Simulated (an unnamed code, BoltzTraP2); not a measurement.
# Carriers in MnO2

How do electrons and holes move in MnO2? Find the band edges, their curvature and the transport coefficients against doping.

Calculated with the unnamed code; DFT LDA+U, scalar-relativistic, plane waves, PAW.

This is a report of a sequence of runs, with most program output left out.

## Step 1: Set-up

It takes space group P-3m1 (No. 164, trigonal). The conventional cell has a = 2.857 Å, b = 2.857 Å, c = 4.601 Å, α = 90.00°, β = 90.00°, γ = 120.00°. Mn has 6 O at 1.90 Å nearest. Nearest to O lie 3 Mn at 1.90 Å. Farther neighbours and most contacts between anions are not listed.

## Step 2: A first look on a coarse mesh

A cheap first run: it tells metal from semiconductor and sets the mesh and the occupations of what follows.

File input.yaml:

```yaml
crystal:
  lattice:
    - [2.856578, 0.0, 0.0]
    - [-1.428289, 2.473869, 0.0]
    - [0.0, 0.0, 4.601374]
  atoms:
    - { symbol: Mn, position: [0.0, 0.0, 0.5], spin: 4.0 }
    - { symbol: O, position: [0.666667, 0.333333, 0.293707] }
    - { symbol: O, position: [0.333333, 0.666667, 0.706293] }
kpoints:
  mp_grid: { grid: [9, 9, 4] }
hamiltonian:
  xc: lda
  hubbard: { sites: [{ species: Mn, l: d, u_eff: 3.9 }] }
scf:
  occupations: { method: gaussian, width: 0.1 }
  lower_state_search: "off"
output:
  forces: true
  stress: true
  eigenvalues: true
  populations: true
magnetization:
  spin_polarized: true
```

Launch:

```sh
$ dft run input.yaml --threads 2 --pin off --max-ram 5120MiB --backend cpu --events-out ev --progress --plain --runs-dir out
```

It took 3.2 s on 2 threads of Arm Neoverse V2, shared host; peak memory 0.32 GiB; 6 s of CPU time.

A gap read on the k-mesh alone can miss the band edges.

Numbers from this step:

| Property | Result |
| --- | --- |
| free energy | -4948.8643 eV |
| magnetization | 3 μB |
| absolute magnetization | 3.405 μB |
| site moments | 2.740, -0.08469, -0.08469 μB |
| pressure | -3.461 GPa |
| energy per atom | -1649.6214 eV |
| volume per atom | 10.84 Å³ |
| gap by spin | 1.855, 2.781 eV |
| VBM k | 0, 0.1111, -0.5 |
| CBM k | 0, 0.3333, 0.25 |
| gap on the ground-state mesh | 1.855 eV |
| direct gap on the ground-state mesh | 2.028 eV |

Site moment by atom:

```csv
atom,site moment (μB)
Mn1,2.74
O2,-0.08
O3,-0.08
```

Force by atom:

```csv
atom,x (eV/Å),y (eV/Å),z (eV/Å),size
Mn1,0.000,0.000,0.000,0.000
O2,0.000,0.000,0.303,0.303
O3,0.000,0.000,-0.303,0.303
```

The cell starts stretched (-3.5 GPa), and the mesh shows a gap of 1.85 eV.

## Step 3: Relaxing the structure

Band edges move by tens of meV for each per cent of volume, so cell and ions are relaxed before anything is read from the bands.

input.yaml, the sections that differ from step 2:

```yaml
crystal:
  lattice:
    - [2.856578, 0.0, 0.0]
    - [-1.428289, 2.473869, 0.0]
    - [0.0, 0.0, 4.601374]
  atoms:
    - { symbol: Mn, position: [0.0, 0.0, 0.5], spin: 3.01 }
    - { symbol: O, position: [0.666667, 0.333333, 0.293707] }
    - { symbol: O, position: [0.333333, 0.666667, 0.706293] }
kpoints:
  mp_grid: { grid: [12, 12, 6] }
scf:
  occupations: { method: gaussian, width: 0.02 }
relax:
  adjacent_minimum: "off"
  f_tol: 0.005
  max_steps: 80
  cell: { stress_tol: 0.05 }
# hamiltonian, output, magnetization: as in step 2
```

Run time: 48 s. Hardware: 2 threads; peak memory 0.42 GiB.

The steps of the relaxation:

```csv
step,energy less that of the first step (eV),largest force component (eV/Å),pressure (GPa),volume (Å³)
1,0.0000,0.3026,-3.46,32.52
2,-0.0132,0.1436,-1.65,31.74
3,-0.0195,0.0005,0.09,31.09
4,-0.0186,0.0023,-0.04,31.23
5,-0.0186,0.0004,-0.01,31.22
6*,-0.0119,0.0004,-0.38,31.22
7,-0.0156,0.0027,-0.05,30.79
8,-0.0154,0.0005,-0.01,30.82
9*,-0.0127,0.0004,-0.09,30.82
10,-0.0136,0.0000,0.01,30.70
11*,-0.0127,0.0000,-0.01,30.70
```

Relaxation steps marked * repeat the geometry before them on a plane-wave basis chosen anew for their cell, so energy and pressure can jump there.

The run keeps the 12 symmetry operations that it works with, so distortions that break them were not tested.

```csv
"conventional cell, symmetrised",before,after,change
a (Å),2.857,2.850,-0.2 %
b (Å),2.857,2.850,-0.2 %
c (Å),4.601,4.365,-5.1 %
volume (Å³/atom),10.84,10.23,-5.6 %
```

The atoms that moved most (Å, as changes of fractional coordinates times the final cell):

```csv
atom,dx,dy,dz,length
O2,0.000,0.000,-0.034,0.034
O3,0.000,0.000,0.034,0.034
```

The relaxed structure:

```cif
data_structure
_symmetry_space_group_name_H-M 'P 1'
_symmetry_Int_Tables_number 1
_cell_length_a 2.8497
_cell_length_b 2.8497
_cell_length_c 4.3654
_cell_angle_alpha 90.000
_cell_angle_beta 90.000
_cell_angle_gamma 120.000
_cell_volume 30.70
loop_
_atom_site_label
_atom_site_type_symbol
_atom_site_fract_x
_atom_site_fract_y
_atom_site_fract_z
_atom_site_occupancy
Mn1 Mn 0.00000 0.00000 0.50000 1
O2 O 0.66667 0.33333 0.28586 1
O3 O 0.33333 0.66667 0.71414 1
```

Numbers from this step:

```
free energy                         : -4948.8772 eV
magnetization                       : 3.000 μB
absolute magnetization              : 3.369 μB
site moments                        : 2.713, -0.07440, -0.07440 μB
pressure                            : -0.01012 GPa
energy per atom                     : -1649.6257 eV
volume per atom                     : 10.23 Å³
gap by spin                         : 1.741, 2.652 eV
VBM k                               : 0.08333, 0.08333, -0.5
CBM k                               : 0, 0.3333, 0.3333
gap on the ground-state mesh        : 1.741 eV
direct gap on the ground-state mesh : 1.933 eV
```

The relaxation ends with a largest force component of 3.8e-5 eV/Å and a pressure of -0.01 GPa.

## Step 4: Tight relaxation

The runs that follow take small differences, which need a base closer to rest than an ordinary relaxation gives.

input.yaml, the sections that differ from step 3:

```yaml
crystal:
  lattice:
    - [2.8497066116, 0.0, 0.0]
    - [-1.4248533058, 2.467918319, 0.0]
    - [0.0, 0.0, 4.3653641271]
  atoms:
    - { symbol: Mn, position: [0.0, 0.0, 0.5], spin: 2.98 }
    - { symbol: O, position: [0.6666666667, 0.3333333333, 0.2858591927] }
    - { symbol: O, position: [0.3333333333, 0.6666666667, 0.7141408073] }
relax:
  adjacent_minimum: "off"
  f_tol: 0.001
  max_steps: 60
  cell: { stress_tol: 0.01 }
# kpoints, hamiltonian, scf, output, magnetization: as in step 3
```

Run time: 26 s. Hardware: 2 threads; peak memory 0.42 GiB; 50 s of CPU time.

Relaxation path:

```csv
step,energy less that of the first step (eV),largest force component (eV/Å),pressure (GPa),volume (Å³)
1,0.0000,0.0001,-0.01,30.70
2,-0.0002,0.0003,0.01,30.68
3,-0.0002,0.0001,0.00,30.68
4*,-0.0001,0.0001,-0.01,30.68
5,-0.0002,0.0001,0.00,30.67
6*,-0.0001,0.0001,0.00,30.67
```

Relaxation steps marked * repeat the geometry before them on a plane-wave basis chosen anew for their cell, so energy and pressure can jump there.

The run keeps the 12 symmetry operations that it works with, so distortions that break them were not tested.

```csv
"conventional cell, symmetrised",before,after,change
a (Å),2.850,2.850,+0.0 %
b (Å),2.850,2.850,+0.0 %
c (Å),4.365,4.360,-0.1 %
volume (Å³/atom),10.23,10.22,-0.1 %
```

Final coordinates:

```
Mn O
1.0
     2.84988    0.00000    0.00000
    -1.42494    2.46806    0.00000
     0.00000    0.00000    4.36018
Mn O
1 2
Direct
  0.00000 0.00000 0.50000
  0.66667 0.33333 0.28563
  0.33333 0.66667 0.71437
```

Numbers from this step:

```yaml
free_energy: -4948.8773 eV
site_moments: 2.713, -0.07449, -0.07449 μB
pressure: -0.003823 GPa
energy_per_atom: -1649.6258 eV
volume_per_atom: 10.22 Å³
gap_by_spin: 1.737, 2.648 eV
gap_on_the_ground_state_mesh: 1.737 eV
direct_gap_on_the_ground_state_mesh: 1.930 eV
```

The value for the gap on the ground-state mesh stays at 1.74 eV, as in step 3 (changed since: other starting moments and other force threshold).

## Step 5: Band mesh and path

Transport needs the bands over the whole zone. They are solved at fixed density on 18×18×10 points, with empty bands.

File input.yaml:

```yaml
crystal:
  lattice:
    - [2.8498756713, 0.0, 0.0]
    - [-1.4249378357, 2.468064729, 0.0]
    - [0.0, 0.0, 4.3601789482]
  atoms:
    - { symbol: Mn, position: [0.0, 0.0, 0.5], spin: 2.98 }
    - { symbol: O, position: [0.6666666667, 0.3333333333, 0.2856320059] }
    - { symbol: O, position: [0.3333333333, 0.6666666667, 0.7143679941] }
kpoints:
  mp_grid: { grid: [12, 12, 6] }
  band_path:
    path:
      - [[0.0, 0.0, 0.0], [0.5, 0.0, 0.0], [0.33333333, 0.33333333, 0.0], [0.0, 0.0, 0.0], [0.0, 0.0, 0.5], [0.5, 0.0, 0.5], [0.33333333, 0.33333333, 0.5], [0.0, 0.0, 0.5]]
      - [[0.5, 0.0, 0.5], [0.5, 0.0, 0.0]]
      - [[0.33333333, 0.33333333, 0.5], [0.33333333, 0.33333333, 0.0]]
    npoints: 8
hamiltonian:
  xc: lda
  hubbard: { sites: [{ species: Mn, l: d, u_eff: 3.9 }] }
scf:
  occupations: { method: gaussian, width: 0.01 }
  n_extra_bands: 9
output:
  eigenvalues: true
  populations: true
  boltztrap: { nscf_kmesh: [18, 18, 10] }
magnetization:
  spin_polarized: true
checkpoint:
  read: start.run
  write: ck
  compress: false
  write_wavefunctions: false
  write_every: 100000
```

Elapsed: 12 s, on 2 threads; peak memory 0.49 GiB.

The electronic bands at the labelled points (eV, zero at the Fermi level of the run; # counts the bands kept):

```csv
point,up #5,up #6,up #7,up #8,down #3,down #5,down #6,down #7
Γ,-1.67,-1.17,2.32,2.32,-1.75,-1.23,1.54,1.54
halfway,-1.83,-1.10,1.29,2.13,-4.12,-1.32,1.85,2.28
M,-2.83,-2.20,1.51,2.25,-3.40,-2.84,1.73,2.24
halfway,-2.45,-1.72,1.41,1.68,-3.81,-2.78,1.91,2.27
K,-1.90,-1.90,1.25,1.25,-3.21,-2.97,1.87,2.51
halfway,-2.02,-0.92,1.53,1.62,-4.22,-1.43,2.11,2.33
Γ,-1.67,-1.17,2.32,2.32,-1.75,-1.23,1.54,1.54
halfway,-1.71,-1.07,2.36,2.36,-1.99,-1.79,1.53,1.53
A,-1.75,-1.05,2.41,2.41,-3.01,-1.83,1.52,1.52
halfway,-1.67,-1.26,1.05,2.08,-3.31,-1.75,1.80,2.29
L,-2.54,-1.89,1.55,2.10,-3.20,-1.89,1.74,2.23
halfway,-2.12,-2.04,1.65,1.81,-4.07,-2.23,1.95,2.33
H,-2.21,-2.21,1.70,1.70,-3.45,-2.90,1.99,2.52
halfway,-1.54,-1.46,1.09,1.84,-3.26,-1.66,2.16,2.20
A,-1.75,-1.05,2.41,2.41,-3.01,-1.83,1.52,1.52
jump to L,-2.54,-1.89,1.55,2.10,-3.20,-1.89,1.74,2.23
halfway,-2.65,-2.08,1.54,2.17,-3.33,-2.30,1.74,2.23
M,-2.83,-2.20,1.51,2.25,-3.40,-2.84,1.73,2.24
jump to H,-2.21,-2.21,1.70,1.70,-3.45,-2.90,1.99,2.52
halfway,-2.06,-2.06,1.48,1.48,-3.19,-3.05,1.93,2.52
K,-1.90,-1.90,1.25,1.25,-3.21,-2.97,1.87,2.51
```

No band crosses the Fermi level on this path.

## Step 6: Search between mesh points

An extremum need not lie on a mesh point. Small steps around each candidate give slope and curvature, and a Newton step moves towards the true extremum.

input.yaml, the sections that differ from step 5:

```yaml
kpoints:
  mp_grid: { grid: [12, 12, 6] }
output:
  eigenvalues: true
  populations: true
  eigenstates:
    kpoints:
      - [0.0, 0.277777778, 0.3]
      - [0.032075015, 0.26174027, 0.3]
      - [0.0, 0.305555556, 0.3]
      - [0.0, 0.277777778, 0.3490733]
      - [0.022680461, 0.286079403, 0.3]
      - [0.022680461, 0.246795692, 0.3]
      - [0.022680461, 0.266437547, 0.334700064]
      - [0.022680461, 0.266437547, 0.265299936]
      [... 68 more points cut here ...]
# crystal, hamiltonian, scf, magnetization, checkpoint: as in step 5
```

It took 5 s on 2 threads; peak memory 0.4 GiB.

The cell carries a net spin moment of 3.00 μB and an absolute one of 3.37 μB.

## Step 7: Locating the extrema

input.yaml, the sections that differ from step 6:

```yaml
output:
  eigenvalues: true
  populations: true
  eigenstates:
    kpoints:
      - [0.0, 0.296092789, 0.312905224]
      - [0.010691672, 0.290746953, 0.312905224]
      - [0.0, 0.305352048, 0.312905224]
      - [0.0, 0.296092789, 0.329262991]
      - [0.007560154, 0.298859997, 0.312905224]
      - [0.007560154, 0.285765427, 0.312905224]
      - [0.007560154, 0.292312712, 0.324471912]
      - [0.007560154, 0.292312712, 0.301338536]
      [... 68 more points cut here ...]
# crystal, kpoints, hamiltonian, scf, magnetization, checkpoint: as in step 6
```

Run time: 5 s. Hardware: 2 threads; peak memory 0.39 GiB.

The cell carries a net spin moment of 3.00 μB and an absolute one of 3.37 μB.

## Step 8: Curvature at the band edges

The curvature is taken from levels at small steps around each extremum, in 13 directions and at two step lengths.

input.yaml, the sections that differ from step 7:

```yaml
output:
  eigenvalues: true
  populations: true
  eigenstates:
    kpoints:
      - [0.0, 0.296150691, 0.310992184]
      - [0.003628574, 0.294336404, 0.310992184]
      - [0.0, 0.299293129, 0.310992184]
      - [0.0, 0.296150691, 0.316543736]
      - [0.00256579, 0.297089835, 0.310992184]
      - [0.00256579, 0.292645757, 0.310992184]
      - [0.00256579, 0.294867796, 0.314917724]
      - [0.00256579, 0.294867796, 0.307066644]
      [... 257 more points cut here ...]
# crystal, kpoints, hamiltonian, scf, magnetization, checkpoint: as in step 7
```

Elapsed: 9.1 s, on 2 threads; peak memory 0.45 GiB.

This step gave:

```
gap                             : 1.664 eV
least direct gap at the extrema : 1.855 eV
```

Principal masses from central differences at 0.008 and 0.03 1/Å; none where several bands meet, where no mass tensor could be fitted or where the gap at the point is too small for a parabola. Band extrema:

```csv
band,point,k1,k2,k3,valleys in the zone,degeneracy,E - E_VBM (eV),direct gap there (eV),m1 (m_e),m2 (m_e),m3 (m_e),DOS mass of one valley (m_e),conductivity mass (m_e),non-parabolicity (1/eV)
conduction,"(0,0.3,0.31)",0,0.2962,0.311,6,1,1.664,1.855,0.487,1.07,1.1,0.828,0.768,-
conduction,Γ-K 0.89,0.2966,0.2966,0,6,1,2.094,2.837,0.742,4.77,9.36,3.21,1.8,-
conduction,A,0,0,-0.5,1,2,2.388,2.576,-,-,-,-,-,-
valence,"(0.04,0.11,0.48)",0.0392,0.1071,0.4779,12,1,0,2.564,-,-,-,-,-,-
valence,"(0,0.2,0.18)",0,0.1989,0.1805,6,1,-0.0039,2.162,1.85,2.79,5.22,3,2.75,-
```

Cartesian directions of the cell. Directional masses, by row:

```csv
band,point,branch from the edge,offset from the edge (eV),m along 100 (m_e),m along 010 (m_e),m along 001 (m_e),m along 110 (m_e),m along 101 (m_e),m along 011 (m_e),m along 111 (m_e)
conduction,"(0,0.3,0.31)",1,0,1.06,0.486,1.09,0.669,1.08,0.654,0.749
conduction,Γ-K 0.89,1,0,1.12,2.29,3.16,3.84,0.968,6.73,2.41
conduction,A,1,0,1.82,1.83,-,1.82,3.55,3.82,2.59
conduction,A,2,0,1.01,1.01,-,1.01,1.98,1.91,1.53
valence,"(0.04,0.11,0.48)",1,0,15.3,1.16,14.4,1.47,23.7,1.99,1.98
valence,"(0,0.2,0.18)",1,0,5.07,2.25,2.26,3.07,3.22,1.88,2.3
```

The refined gap is 1.664 eV, 73 meV under the value on the ground-state mesh, which misses an extremum.

(Continued in part 2 of 2.)

[Launcher and loader lines and one remark on files are left out of these logs.]

[Logs are printed without paths, hosts, clocks, repeated set-up lines and the standing remarks that a program may print on its own settings, such as how far it seeks lower states.]

[Hosts, paths, dates, database ids (printed as entryN), source tags and the programs' standing remarks are cut or masked in the printed files.]
